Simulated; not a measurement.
# Charge state 0 of O_i (void) in ZnS (F-43m), part 2 of 2

Wanted: the geometry of O_i (void) at charge 0 in ZnS (F-43m), and the states that it brings. We take a cell of 54 host atoms with 1 O put in.

Plane-wave PAW DFT, r2SCAN; relaxation and single points of a defect supercell.

So far. Step 2 (Geometry, r2SCAN): After 60 cycles the residual stands at 0.46, against 0.60 at cycle 31 and a least value of 0.46. The cap of 60 cycles in the input ended the loop.

### 4. Levels and charges at this geometry

Level of this step: plane-wave PAW DFT, r2SCAN; single point of a neutral defect supercell on the structure relaxed with r2SCAN; PAW set soft_1.

The relaxed structure is kept and the sampling changed to a 2×2×2 shifted mesh. This run also reports how far each state near the gap is spread.

The sampling is now a 2×2×2 shifted mesh.

File q0.point/input.yaml:

```yaml
crystal:
  checkpoint: "../q0.relax_smeared.run"
  host: checkpoint
basis:
  ecutwfc: 500
  xc_grid: 2
hamiltonian:
  xc: r2scan
  pseudopotentials: { kind: paw, paw: { folder: soft_1 } }
kpoints:
  mp_grid: { grid: [2, 2, 2], shift: [0.5, 0.5, 0.5] }
scf:
  occupations: { method: fermi_dirac, width: 0.01 }
  max_iter: 60
output:
  forces: true
  eigenvalues: true
  charged_corrections:
    epsilon: 6.09
    static_epsilon: 9.21
    defect_position: [0.083333, 0.75, 0.75]
  eigenstates: { localisation: true }
  populations: true
  band_densities: [{ bands: [v1, v1] }, { bands: [c1, c1] }]
  write_density: true
  write_potential: true
  volumetric_format: npy
  elf: true
checkpoint:
  read: "../q0.relax_smeared.run"
  write: "../q0.point.run"
  compress: false
  write_wavefunctions: false
  write_every: 100000
```

On the command line:

```console
> dft run input.yaml --threads 4 --pin off --max-ram 15073MiB --backend cpu --events-out ev --progress --plain --runs-dir out
```

Numbers of over 12 decimals in the logs are rounded to 6 here.

The program printed:

```text
[...]
crystal.checkpoint: the structure is that of <dir>, a `relax` run, at its step 6: its result, under r2scan at a charge of 0 e; 55 atoms read, 0 with a starting moment; crystal.structure_sha256 for this input is
[...]
Crystal: 55 atoms, lattice volume = 1057.178 Å³
Basis set: ecut = 500 eV, 26813 PW (Γ), exchange–correlation on 180×180×180 points (8 copies of the dense FFT grid, shifted against one another)
Bands: 301, of which v1, the nominal top of the filled ones, is band 246 counted from 1 (245 counted from 0)
Symmetry: 1 space group operations
[...]
k-points: 4 of 8 (time reversal used)
[...]
Stability of the state it starts from, as read at its close in the unpolarized treatment: not read negative (Ritz values of 1 − χ₀K, real part plus size of imaginary part, from 1.1 to 1.3, by its mixing steps under no symmetry)
[...]
SCF iter  23: F=-114866.463326 eV  HF=-114866.463326 eV  |F-HF|=5.39e-8  |Δ(HF+E_count)|=   1.40e-8  Δρ=1.73e-6  dr2=6.05e-8  dr2_τ=2.98e-10  ethr=2.03e-11  ⟨swp⟩=22.8  Hψ=11815  notcnv=0
SCF 1 converged in 23 iterations: F = -114866.463326 eV  dr2 = 6.05e-8
[...]
SCF converged after 23 iterations
Free energy (F): -114866.463326 eV
[...]
Internal energy: -114866.445057 eV  (E = F + TS)
E sigma→0 (E₀):  -114866.454191 eV
Entropy (-TS):   -0.018268 eV (-0.332 meV/atom)
Fermi energy:    5.635254 eV
[...]
--- Forces (eV/Å), atoms counted from 1 ---
  atom   1  Zn     0.05500599     0.04773284     0.04620864
  atom   2  S     -0.00128752    -0.03075414    -0.02657515
  [... 2 atoms left out ...]
  atom   5  Zn     0.02115335    -0.02100762     0.03247723
  [... 4 atoms left out ...]
  atom  10  S      0.03779452    -0.04495896    -0.04331048
  [... 1 atom left out ...]
  atom  12  S     -0.02340300    -0.03794796    -0.02878108
  atom  13  Zn     0.02750818     0.02873126    -0.02929323
  [... 2 atoms left out ...]
  atom  16  S     -0.02582413    -0.03280841    -0.03996236
  atom  17  Zn     0.00995025     0.01159079     0.00699348
  [... 17 atoms left out ...]
  atom  35  Zn    -0.02373504     0.02951151     0.03300047
  [... 12 atoms left out ...]
  atom  48  S     -0.04161865    -0.04410342     0.03300528
  [... 3 atoms left out ...]
  atom  52  S     -0.03730804     0.03961279    -0.04198004
  [... 2 atoms left out ...]
  atom  55  O      0.05564415     0.06153680     0.06500138
  max |Σ_I F_I| component: 4.29e-4 eV/Å
--- Band table (eV) ---
[...]
[... further k-points left out ...]
--- Löwdin populations: 55 sites ---
  site symbol       q [e]
     0     Zn     10.6679
     1      S      7.1191
  [... 2 atoms left out ...]
     4     Zn     10.6205
  [... 4 atoms left out ...]
     9      S      7.0845
  [... 1 atom left out ...]
    11      S      7.0695
    12     Zn     10.6205
  [... 2 atoms left out ...]
    15      S      7.0671
    16     Zn     10.6391
  [... 17 atoms left out ...]
    34     Zn     10.6214
  [... 12 atoms left out ...]
    47      S      7.0813
  [... 3 atoms left out ...]
    51      S      7.0831
  [... 2 atoms left out ...]
    54      O      7.0931
  spilling = 0.010429 (of n_electrons = 492.000000)
--- Band densities, each state counted as filled ---
  window                                       electrons  max residual (eV)  cut levels
  bands: [v1, v1]                               2.000000             4.0e-9           0
  bands: [c1, c1]                               2.000000             1.2e-8           0
```

The job ended after 4.1 min (4 threads of Arm Neoverse V2, shared host; peak memory 7.2 GiB).

Under r2SCAN at a 2×2×2 shifted mesh the largest force component on this structure is 0.07 eV/Å.

From eigenstates.tsv, first k-point; energies on the run's zero. The participation number counts the atoms that a state is spread over, of 55; bands count from 0.

| spin | band | energy (eV) | occupation | participation | largest share on | share |
| --- | --- | --- | --- | --- | --- | --- |
| both | 241 | 5.146 | 2.00 | 42.1 | S10 | 0.04 |
| both | 242 | 5.370 | 2.00 | 9.1 | O55 | 0.28 |
| both | 243 | 5.539 | 2.00 | 28.4 | O55 | 0.09 |
| both | 244 | 5.540 | 2.00 | 27.8 | O55 | 0.09 |
| both | 245 | 5.639 | 0.81 | 21.8 | O55 | 0.15 |
| both | 246 | 5.641 | 0.73 | 21.3 | O55 | 0.15 |
| both | 247 | 8.842 | 0.00 | 52.2 | Zn27 | 0.03 |
| both | 248 | 9.563 | 0.00 | 48.0 | Zn27 | 0.03 |
| both | 249 | 9.725 | 0.00 | 44.2 | Zn9 | 0.04 |
| both | 250 | 9.881 | 0.00 | 42.3 | Zn33 | 0.04 |
| both | 251 | 9.882 | 0.00 | 42.2 | Zn3 | 0.04 |

Löwdin populations of the atoms near the centre, and their excess over far atoms of the same element, which can also hold differences between inequivalent host sites (the log counts sites from 0):

| atom | distance from the centre (Å) | electrons | excess |
| --- | --- | --- | --- |
| O55 | 0.04 | 7.093 | - |
| Zn35 | 2.05 | 10.621 | -0.055 |
| Zn13 | 2.05 | 10.621 | -0.056 |
| Zn5 | 2.05 | 10.620 | -0.056 |
| Zn17 | 2.08 | 10.639 | -0.038 |
| S48 | 2.84 | 7.081 | -0.040 |
| S10 | 2.85 | 7.084 | -0.037 |
| S52 | 2.85 | 7.083 | -0.039 |

ELF in the ac plane at fractional y = 0.750, through the centre, with atoms of O within 0.45 Å of it. It is the smooth field of the valence electrons, not physical close to the nuclei.

Ten even steps from '_' (0.01) to '@' (0.79), each cell a mean:
```
......______................______..............________........
........__......................................................
........__......................::::......................__....
==++++--..__......____....____..::::::..____..______......____::
%%@@@@@@**..____..______________........______________....____--
%%@@**##@@**........______________......________________......::
--%%@@%%@@%%::........____________..........__________..........
..::**%%@@##::............________............________..........
......::--::..............________..............________........
........______..................................................
................................::::................::::::......
__..______........____..______..::--::..__......____..::--::..__
____________......______________........______________........__
______________....________________......________________......__
..__________............__________..........__________..........
....________..............________..............______..........
......______................______..............________........
................................................................
..........::::..................::::................::::::......
__..____..::::::....__....____..::::::..____..______..::--::..__
____________......______________........______________........__
____________........______________......__________________..____
..__________............________............____________........
....________..............______..............________..........
```
Columns run along a (11.4 Å), rows up along c (11.4 Å). Atoms in or near the plane, at fractional coordinates: O at (0.08, 0.75).

Electrostatic potential energy in the ac plane at fractional y = 0.750, through the centre, with atoms of O within 0.45 Å of it. With pseudopotentials it is smooth inside the atoms' cores, unlike the true potential.

Ten even steps from '0' (-15 eV) to '9' (11 eV), each cell a mean:
```
16899998510379999973016899998600
02799999863478999987436899999830
34799999998889999999888899999986
87899999999999999999999999999999
71149999999999999999999999999999
70002898899999999999999999999889
85000685568999999988899999998756
26865872004899999874468999998610
03799985100689999974026899999730
34799998643689999997535899999985
88899999988899999999888899999999
99999999999999999999999999999999
99999999999999999999999999999999
99999999999999999999999999999999
99999998888999999887789999998878
78999997534799999874358999998534
37999998510479999984015899998620
47899999852478999998545899999874
88999999987788999999888899999998
99999999999999999999999999999999
99999999999999999999999999999999
99999999999999999999999999999999
99999998778999999887789999999889
78999997424789999863268999998755
```
Columns run along a (11.4 Å; values clipped at the 3rd and 97th percentile), rows up along c (11.4 Å). Atoms in or near the plane, at fractional coordinates: O at (0.08, 0.75).

Valence density in the ac plane at fractional y = 0.750, through the centre, with atoms of O within 0.45 Å of it. It is the smooth field of the valence electrons, not physical close to the nuclei.

Ten steps, logarithmic in the rise over the least value, from '0' (0.0 e/Å³) to '9' (6.5 e/Å³), each cell a mean:
```
53100012355421001134553210012356
54210011234432111123443211011245
44311111112221111111222211111123
44431111001111011111111100011112
57864211100000000111000000001113
58997422110000000111100000011122
46898533332100000122210000012333
44456434554210000134432100012355
54322223565321000124543210001245
44211112344321111113443211111123
22211111122211111111222211111111
01100111101100011111111111111110
00000011100000001111000000011110
00000011110000000111100000011111
10000012222100000122211000012222
31000012444210000134432100012344
43100012355421000124543210012345
43211111234432111112343211111234
22111111122221111111222211111112
11100111111111111111111101111111
00000011100000001111000000011100
00000011110000000111100000001110
10000012332100001223210000011221
21000012444310001234432100012343
```
Columns run along a (11.4 Å), rows up along c (11.4 Å). Atoms in or near the plane, at fractional coordinates: O at (0.08, 0.75).

From the caveats of place-levels on the r2SCAN run of this state at a 2×2×2 shifted mesh, each cut to its opening words:

- charge 0: its alignment with the host at atomic sites is doubtful: the mean over the far sites moves by +0.0678 eV from their farther parts to their nearer, more than [...]

### 5. Summary of results

```
charge                                                                 : 0
total moment                                                           : none, the run has no spin polarisation
energy over the lowest state of this charge, uncorrected               : 0.22 eV
energy gained in the first finished relaxation of this state as set up : 1.45 eV, from the start as set up
largest displacement from the places given at the start                : 0.28 Å
neighbours of O55                                                      : Zn 2.04, Zn 2.04, Zn 2.04, Zn 2.12, S 2.84, S 2.84, S 2.84, S 2.87, S 2.87, S 2.88 Å
states at the filling edge                                             : filled in part
```

In words: At charge 0 the cell relaxes by 1.45 eV from its start (a figure that depends in part on that start) in its first finished relaxation; after the last one (r2SCAN) atoms stand up to 0.28 Å from the places given at the start. place-levels (r2SCAN) holds charge 0 at 2 μB (lowest) and 0 μB (0.22 eV over the lowest), and puts (0/−1) at 0.28 eV above the valence top, with a gap of 2.70 eV. Another run of this charge, with another spin or start, lies 0.22 eV lower under r2SCAN at a 2×2×2 shifted mesh, so this is not the ground state. The energy fell by 1.454 eV from the randomly displaced start; against the sites as typed, Zn35 ends farthest off, by 0.28 Å. Under r2SCAN at a 2×2×2 shifted mesh, some levels at the filling edge are filled in part, under a smearing of 0.01 eV. Fixed occupations did not converge here, and a width of 0.01 eV did. Limits: r2SCAN makes the gap too small and tends to spread out bound carriers.

[Logs are printed without paths, hosts, clocks, repeated set-up lines and the standing remarks that a program may print on its own settings, such as how far it seeks lower states.]

[Hosts, paths, dates, database ids (printed as entryN), source tags and the programs' standing remarks are cut or masked in the printed files.]

[A defect's name tells the site on which it was built; relaxed atoms can leave that site.]

[For some hosts the program warned that the k-mesh of the response run may be too coarse for force constants and the static dielectric constant; such warnings are not shown here.]
